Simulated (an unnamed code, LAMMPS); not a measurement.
## A frame of liquid ZrO2 from 3073 K (126 atoms): geometry optimisation

Wanted: the relaxed structure of a frame of liquid ZrO2 from 3073 K (126 atoms) and its electronic structure.

Method: Kohn-Sham DFT, PBE, PAW (set soft_2), plane waves, in the unnamed code.

## Step 1: The starting structure

The cell holds 126 atoms: 84 O and 42 Zr. Cell: a = 12.282 Å, b = 12.282 Å, c = 12.282 Å, α = 90.0°, β = 90.0°, γ = 90.0°. 126 atoms (84 O, 42 Zr) placed at random at 4.46 g/cm³, melted at 4500 K for 20 ps at fixed volume with the Morse and Coulomb pair potential with partial charges (Pedone, Malavasi, Menziani, Cormack and Segre, J. Phys. Chem. B 110, 11780 (2006)). Snapshot at the end of a hold of 20 ps at 3073 K and zero pressure.

Limits known from the start: The network of bonds at the start is that of the classical potential that made the cell. Sampling is at Γ alone, for a cell whose shortest periodic width is 12 Å.

## Step 2: How the cell was made

A classical potential supplies the starting structure, since it reaches far longer times than DFT.

This step: classical MD, Morse and Coulomb pair potential with partial charges (Pedone, Malavasi, Menziani, Cormack and Segre, J. Phys. Chem. B 110, 11780 (2006)) (LAMMPS 22 Jul 2025 - Update 4).

in.lmp reads:

```
# melt-quench of O84Zr42
units metal
atom_style charge
boundary p p p
region box block 0 12.4475 0 12.4475 0 12.4475
create_box 2 box
mass 1 15.9990   # O
mass 2 91.2240   # Zr
create_atoms 1 random 84 649187 NULL overlap 1.5 maxtry 2000
create_atoms 2 random 42 649194 NULL overlap 1.5 maxtry 2000
pair_style hybrid/overlay pedone 5.5 coul/long 8.0
pair_coeff * * coul/long
pair_coeff 1 1 pedone 0.042395 1.379316 3.618701 22   # O-O
pair_coeff 1 2 pedone 0.206237 2.479675 2.436997 1   # Zr-O
set type 1 charge -1.2
set type 2 charge 2.4
kspace_style pppm 1.0e-4
neigh_modify delay 0 every 1 check yes
thermo_style custom step time temp pe press density
thermo_modify norm yes
timestep 0.002
thermo 100
min_style cg
minimize 1e-4 1e-4 200 2000
reset_timestep 0
velocity all create 4500 649188 mom yes dist gaussian
fix lim all nve/limit 0.05
fix lan all langevin 4500 4500 0.2 649189 zero yes
thermo 500
run 1000 post no
unfix lim
unfix lan
thermo 1666
fix md all nvt temp 4500 4500 0.2
# [... 10 lines left out ...]
compute msd all msd com yes
thermo 2500
fix md all npt temp 3073 3073 0.2 iso 0 0 2
run 10000 post no
print "== T3073: mean square displacement over the hold $(c_msd[4]:%.2f) A^2"
unfix md
uncompute msd
write_dump all custom T3073.dump id type xs ys zs modify sort id
```

Command:

```sh
$ lmp -in in.lmp -log none -nocite
```

Numbers of over 12 decimals in the logs are rounded to 6 here.

What it wrote:

```text
LAMMPS (22 Jul 2025 - Update 4)
Created orthogonal box = (0 0 0) to (12.4475 12.4475 12.4475)
Created 84 atoms
Created 42 atoms
PPPM initialization ...
  G vector (1/distance) = 0.3906036
  grid = 15 15 15
  estimated relative force accuracy = 4.225848e-05
   Step          Time           Temp          PotEng         Press         Density
         0   0              0             -1.3558448      909401.45      4.4559489
        92   0.184          0             -15.008406     -76104.272      4.4559489
Minimization stats:
  Stopping criterion = energy tolerance
  Energy initial, next-to-last, final =
     -1.35584478628952  -15.0069052387355  -15.0084055345336
  Force two-norm initial, final = 389.87738 2.8331858
  Iterations, force evaluations = 92 128
   Step          Time           Temp          PotEng         Press         Density
         0   0              4500          -15.008406     -35836.29       4.4559489
       500   1              1998.6892     -14.714325     -34465.232      4.4559489
      1000   2              2195.7849     -14.731458     -22303.107      4.4559489
   Step          Time           Temp          PotEng         Press         Density
      1000   2              2195.7849     -14.731458     -22303.107      4.4559489
      1666   3.332          4501.2163     -14.270347      10129.621      4.4559489
      3332   6.664          4359.233      -14.383472      23383.752      4.4559489
      4998   9.996          4416.0616     -14.440452     -7206.0553      4.4559489
      6664   13.328         4957.6036     -14.346705      54889.905      4.4559489
      8330   16.66          4849.9408     -14.368211      38226.559      4.4559489
      9996   19.992         4421.1441     -14.391013     -20851.869      4.4559489
[... 1 line left out ...]
   Step          Time           Temp          PotEng         Press         Density
[... 5 lines left out ...]
   Step          Time           Temp          PotEng         Press         Density
[... 4 lines left out ...]
   Step          Time           Temp          PotEng         Press         Density
[... 2 lines left out ...]
     25000   50             3215.9147     -14.718289     -5977.2372      4.9770487
     27500   55             3027.2395     -14.614437      62342.525      4.6893237
     30000   60             2763.2468     -14.712561      29055.42       4.9143818
     31000   62             2835.9818     -14.720295     -4022.2102      4.6389405
== T3073: mean square displacement over the hold 22.48 A^2
```

## Step 3: Single point at the start

The forces at the start show how far the geometry lies from a minimum of this functional.

input.yaml reads:

```yaml
crystal:
  lattice:
    - [12.28163, 0.0, 0.0]
    - [0.0, 12.28163, 0.0]
    - [0.0, 0.0, 12.28163]
  atoms:
    - { symbol: O, position: [0.05788, 0.51539, 0.82184] }
    - { symbol: O, position: [0.72915, 0.49771, 0.9372] }
    - { symbol: O, position: [0.41887, 0.3433, 0.6855] }
    - { symbol: O, position: [0.85943, 0.70711, 0.49919] }
    - { symbol: O, position: [0.80076, 0.71528, 0.04691] }
    - { symbol: O, position: [0.48977, 0.31156, 0.46843] }
    - { symbol: O, position: [0.64201, 0.918, 0.00149] }
    - { symbol: O, position: [0.27994, 0.19021, 0.50356] }
    - { symbol: O, position: [0.3492, 0.17052, 0.86255] }
    - { symbol: O, position: [0.10855, 0.31261, 0.18344] }
    - { symbol: O, position: [0.64303, 0.25421, 0.0406] }
    - { symbol: O, position: [0.20927, 0.97418, 0.43517] }
    - { symbol: O, position: [0.40283, 0.67774, 0.63477] }
    - { symbol: O, position: [0.58348, 0.53876, 0.64216] }
    - { symbol: O, position: [0.96063, 0.89167, 0.4194] }
    - { symbol: O, position: [0.25513, 0.12245, 0.28699] }
    - { symbol: O, position: [0.28749, 0.83102, 0.58522] }
    - { symbol: O, position: [0.55765, 0.47252, 0.12544] }
    - { symbol: O, position: [0.05503, 0.18333, 0.37953] }
    - { symbol: O, position: [0.88307, 0.30313, 0.98946] }
    - { symbol: O, position: [0.84466, 0.09536, 0.59386] }
    - { symbol: O, position: [0.31067, 0.92323, 0.11695] }
    - { symbol: O, position: [0.24771, 0.0428, 0.69374] }
    - { symbol: O, position: [0.811, 0.61905, 0.73724] }
    - { symbol: O, position: [0.50334, 0.00956, 0.60528] }
    - { symbol: O, position: [0.08927, 0.37048, 0.48557] }
    - { symbol: O, position: [0.82208, 0.30273, 0.41152] }
    - { symbol: O, position: [0.04202, 0.15498, 0.60963] }
    - { symbol: O, position: [0.06809, 0.70708, 0.25677] }
    - { symbol: O, position: [0.70573, 0.27354, 0.56747] }
    - { symbol: O, position: [0.82952, 0.67506, 0.26846] }
    - { symbol: O, position: [0.40045, 0.67805, 0.19792] }
    [... 88 atom lines left out ...]
    - { symbol: Zr, position: [0.82989, 0.51635, 0.36262] }
    - { symbol: Zr, position: [0.71218, 0.82332, 0.67937] }
    - { symbol: Zr, position: [0.10315, 0.92669, 0.04348] }
    - { symbol: Zr, position: [0.6752, 0.2829, 0.38253] }
    - { symbol: Zr, position: [0.1002, 0.13616, 0.24123] }
    - { symbol: Zr, position: [0.92934, 0.13372, 0.99126] }
kpoints:
  mp_grid: { grid: [1, 1, 1] }
hamiltonian:
  xc: pbe
scf:
  occupations: { method: gaussian, width: 0.025 }
output:
  forces: true
  stress: true
  populations: true
  dos:
    method: { smearing: { sigma: 0.1 } }
    de: 0.1
    projected: { site_lists: { O: [O], Zr: [Zr] } }
  eigenvalues: true
```

Command:

```sh
$ dft run input.yaml --threads 4 --pin off --max-ram 8192MiB --backend cpu --events-out ev --progress --plain --runs-dir out
```

What it wrote:

```text
Engine: dft, aarch64-unknown-linux-gnu
Pseudopotentials: kind: paw
Pseudopotential: O, paw, valence charge 6, recommended cutoff 420 eV (normal), O.paw
Pseudopotential: Zr, paw, valence charge 12, recommended cutoff 420 eV (normal), Zr.paw
[... 5 lines on functional and potentials left out ...]
Crystal: 126 atoms, lattice volume = 1852.542 Å³
Basis set: ecut = 420 eV, 36257 PW (Γ), exchange–correlation on 180×180×180 points (8 copies of the dense FFT grid, shifted against one another)
Bands: 630, of which v1, the nominal top of the filled ones, is band 504 counted from 1 (503 counted from 0)
Symmetry: 1 space group operations
Space group: P1 (ITA 1), of the structure as read, at distance tolerance 1.2e-4 Å
k-points: 1
[... 5 lines on functional and potentials left out ...]
Initial density: superposition of atomic densities (neutral atoms: chi_scale 0, normalization atom), corrected by the library's trained network
Initial wavefunctions: pseudopotential atomic-orbital guess
Functional: x = pbe(κ = 0.804, μ = 0.219515), c = pbe(β = 0.066725)
SCF iter   1: F=—  HF=-223549.334185 eV  |F-HF|=—  |Δ(HF+E_count)|=         —  Δρ=5.15e-3  dr2=5.01e-1  ethr=1.77e-3  ⟨swp⟩=5.0  Hψ=2311  notcnv=0  defer=81
preconditioner: auto → Resta (q_TF=auto, 2.465 Å⁻¹)  ε∞=5.9  [insulator: Δε(μ)=1.545 eV  Ē_g=10.128 eV  σ=0.025 eV  W_gap=1.00  n_scr=460 (ndim 8)  ℏωp=22.4 eV  f_vac=0.102  D(μ)=0.00/eV (n_scr^D=0)  ε∞_Penn≈5.9]
SCF iter   2: F=—  HF=-223549.273630 eV  |F-HF|=—  |Δ(HF+E_count)|=   6.06e-2  Δρ=2.82e-3  dr2=1.08e-1  ethr=4.97e-5  ⟨swp⟩=2.0  Hψ=987  notcnv=0  defer=120
SCF iter   3: F=—  HF=-223549.269789 eV  |F-HF|=—  |Δ(HF+E_count)|=   3.84e-3  Δρ=1.33e-3  dr2=4.11e-2  ethr=1.07e-5  ⟨swp⟩=2.0  Hψ=785  notcnv=0  defer=120
SCF iter   4: F=—  HF=-223549.270252 eV  |F-HF|=—  |Δ(HF+E_count)|=   4.63e-4  Δρ=4.91e-4  dr2=5.09e-3  ethr=4.07e-6  ⟨swp⟩=2.0  Hψ=772  notcnv=0  defer=120
SCF iter   5: F=—  HF=-223549.270370 eV  |F-HF|=—  |Δ(HF+E_count)|=   1.18e-4  Δρ=2.78e-4  dr2=1.66e-3  ethr=5.05e-7  ⟨swp⟩=2.0  Hψ=994  notcnv=0  defer=120
SCF iter   6: F=—  HF=-223549.270497 eV  |F-HF|=—  |Δ(HF+E_count)|=   1.27e-4  Δρ=1.01e-4  dr2=2.39e-4  ethr=1.64e-7  ⟨swp⟩=2.0  Hψ=767  notcnv=0  defer=120
SCF iter   7: F=—  HF=-223549.270587 eV  |F-HF|=—  |Δ(HF+E_count)|=   8.95e-5  Δρ=7.88e-5  dr2=1.26e-4  ethr=2.37e-8  ⟨swp⟩=3.0  Hψ=949  notcnv=0  defer=120
SCF iter   8: F=—  HF=-223549.270620 eV  |F-HF|=—  |Δ(HF+E_count)|=   3.33e-5  Δρ=1.99e-5  dr2=9.57e-6  ethr=1.25e-8  ⟨swp⟩=3.0  Hψ=768  notcnv=0  defer=120
SCF iter   9: F=—  HF=-223549.276888 eV  |F-HF|=—  |Δ(HF+E_count)|=   6.27e-3  Δρ=1.78e-5  dr2=6.02e-6  ethr=9.49e-10  ⟨swp⟩=3.0  Hψ=999  notcnv=0  defer=120
SCF iter  10: F=—  HF=-223549.276889 eV  |F-HF|=—  |Δ(HF+E_count)|=   6.62e-7  Δρ=5.59e-6  dr2=6.96e-7  ethr=5.97e-10  ⟨swp⟩=2.0  Hψ=846  notcnv=0  defer=120
SCF iter  11: F=—  HF=-223549.276889 eV  |F-HF|=—  |Δ(HF+E_count)|=   5.37e-7  Δρ=3.47e-6  dr2=2.46e-7  ethr=6.91e-11  ⟨swp⟩=3.0  Hψ=834  notcnv=0  defer=120
SCF iter  12: F=-223549.276889 eV  HF=-223549.276889 eV  |F-HF|=7.33e-9  |Δ(HF+E_count)|=   4.43e-8  Δρ=1.49e-6  dr2=4.76e-8  ethr=9.92e-12  ⟨swp⟩=12.0  Hψ=2502  notcnv=0
SCF 1 converged in 12 iterations: F = -223549.276889 eV  dr2 = 4.76e-8
  greatest PAW one-centre occupation: 0.995 electrons in one spin orbital (limit 2), on the Zr atom at site 85 (counted from 0), in its partial waves of l = 0
SCF converged after 12 iterations
Free energy (F): -223549.276889 eV
Harris-Foulkes:  -223549.276889 eV  (|F-HF|=7.33e-9)
Internal energy: -223549.276889 eV  (E = F + TS)
E sigma→0 (E₀):  -223549.276889 eV
Fermi energy:    9.422994 eV
--- Per-component energies (eV) ---
  E_band       = -7036.204336
  E_kinetic    = 28603.061293
  E_local      = -72080.905772  (includes V_loc(G=0)·N_el)
  E_nonlocal   = 7221.403045
  E_hartree    = 25717.721547
  E_xc         = -13001.274639
  E_vxc        = -15938.125809  (∫ρ·V_xc dr)
  E_paw        = -137272.779040  (= ΣΔE_a)
  E_vpaw       = -6277.282221  (= ΣTr[D̂ρ^β])
  E_aug_tail   = 0.205576  (compensation charges beyond the density's cutoff)
  E_ewald      = -62736.708899
  E_smearing   = -0.000000  (= −TS)
  E_closure    = 0.000000  (closes the sum)
  Σ components = -223549.276889   (vs F -223549.276889, Δ=0.00e0)
--- Forces (eV/Å), atoms counted from 1 ---
  atom   1  O     -3.24119103    -1.84020390    -0.15814444
  atom   2  O      0.98294563    -0.22758838     1.65237058
  atom   3  O     -0.85154378     0.92186608    -1.85293107
  atom   4  O      0.12724914     0.87755147    -0.74425905
  atom   5  O      0.75574974     1.00329061    -0.72687928
  atom   6  O     -0.21731333    -0.09838817    -0.43153285
  atom   7  O     -1.05894463    -0.51047124     0.46120159
  atom   8  O      0.20150557     1.31521010     0.85609045
  atom   9  O      1.39346036     1.53886978    -1.88095138
  atom  10  O      0.64911352     0.23661730    -0.63378478
  atom  11  O     -0.15601276     0.78055157    -1.64763113
  atom  12  O     -0.69536325    -1.35924198    -0.60655762
  atom  13  O      0.25347925     0.10070628     0.03615909
  atom  14  O      0.50039595    -2.06202854     1.17760719
[...]
atom 125  Zr     0.33659961    -2.05986133    -6.32616555
  atom 126  Zr     0.61640212    -0.90008420     2.61770277
  max |Σ_I F_I| component: 1.31e-4 eV/Å
--- Stress (GPa, compression-positive) ---
       -6.644250       0.459329      -1.601693
        0.459329      -8.097491      -0.612201
       -1.601693      -0.612201      -5.574442
  P = ⅓ Tr σ = -6.7721 GPa (-67.721 kbar)
--- Band table (eV) ---
  k-point 0: bands = ["-41.9573", "-41.8400", "-41.8063", "-41.7652", [... 614 levels ...], "12.8990", "12.9231", "12.9325", "12.9556", "12.9818", "12.9847", "13.0067", "13.0356", "13.0454", "13.0614", "13.0910", "13.1226"]
--- Löwdin populations: 126 sites ---
  site symbol       q [e]
     0      O      6.5883
     1      O      6.6148
     2      O      6.6525
[...]
125     Zr     10.5056
  spilling = 0.004669 (of n_electrons = 1008.000000)
```

Run time: 1.9 min. Hardware: 4 threads of Arm Neoverse N1, shared host; peak memory 3.1 GiB; 7.3 min of CPU time.

Reading the cycles: dr2 is the Hartree energy of the density residual (eV), the measure of convergence; HF is the Harris–Foulkes estimate of the energy, which meets the free energy F at convergence.

The run gave:

```
free energy                                      : -223549.2769 eV
free energy per atom                             : -1774.2006 eV/atom
SCF cycles                                       : 12
pressure                                         : -6.772 GPa
r.m.s. force component                           : 1.488 eV/Å
longest force                                    : 6.662 eV/Å
Fermi energy                                     : 9.423 eV
gap (highest filled to lowest empty level) : 1.259 eV
spilling of the projection                       : 0.004669
```

The r.m.s. force component of 1.5 eV/Å and the pressure of -6.8 GPa set the starting point.

Neighbours are counted within 2.88 Å (O-Zr).

Length of the force by element and coordination:

```
element  coordination  atoms  mean length of the force (eV/Å)  spread  least  most
      O           all     84                             1.90   0.951  0.275  5.98
      O             2      7                             2.18    1.19  0.642  3.87
      O             3     66                             1.88   0.795  0.275  4.07
      O             4     11                             1.84    1.47  0.493  5.98
     Zr           all     42                             3.02    1.34  0.804  6.66
     Zr             5      5                             3.02   0.953   1.94  4.50
     Zr             6     28                             3.01    1.43   1.23  6.66
     Zr             7      9                             3.04    1.21  0.804  5.35
```

(Part 1 of 3 ends here.)

[Logs are printed without paths, hosts, clocks, repeated set-up lines and the standing remarks that a program may print on its own settings, such as how far it seeks lower states.]

[Hosts, paths, dates, database ids (printed as entryN), source tags and the programs' standing remarks are cut or masked in the printed files.]
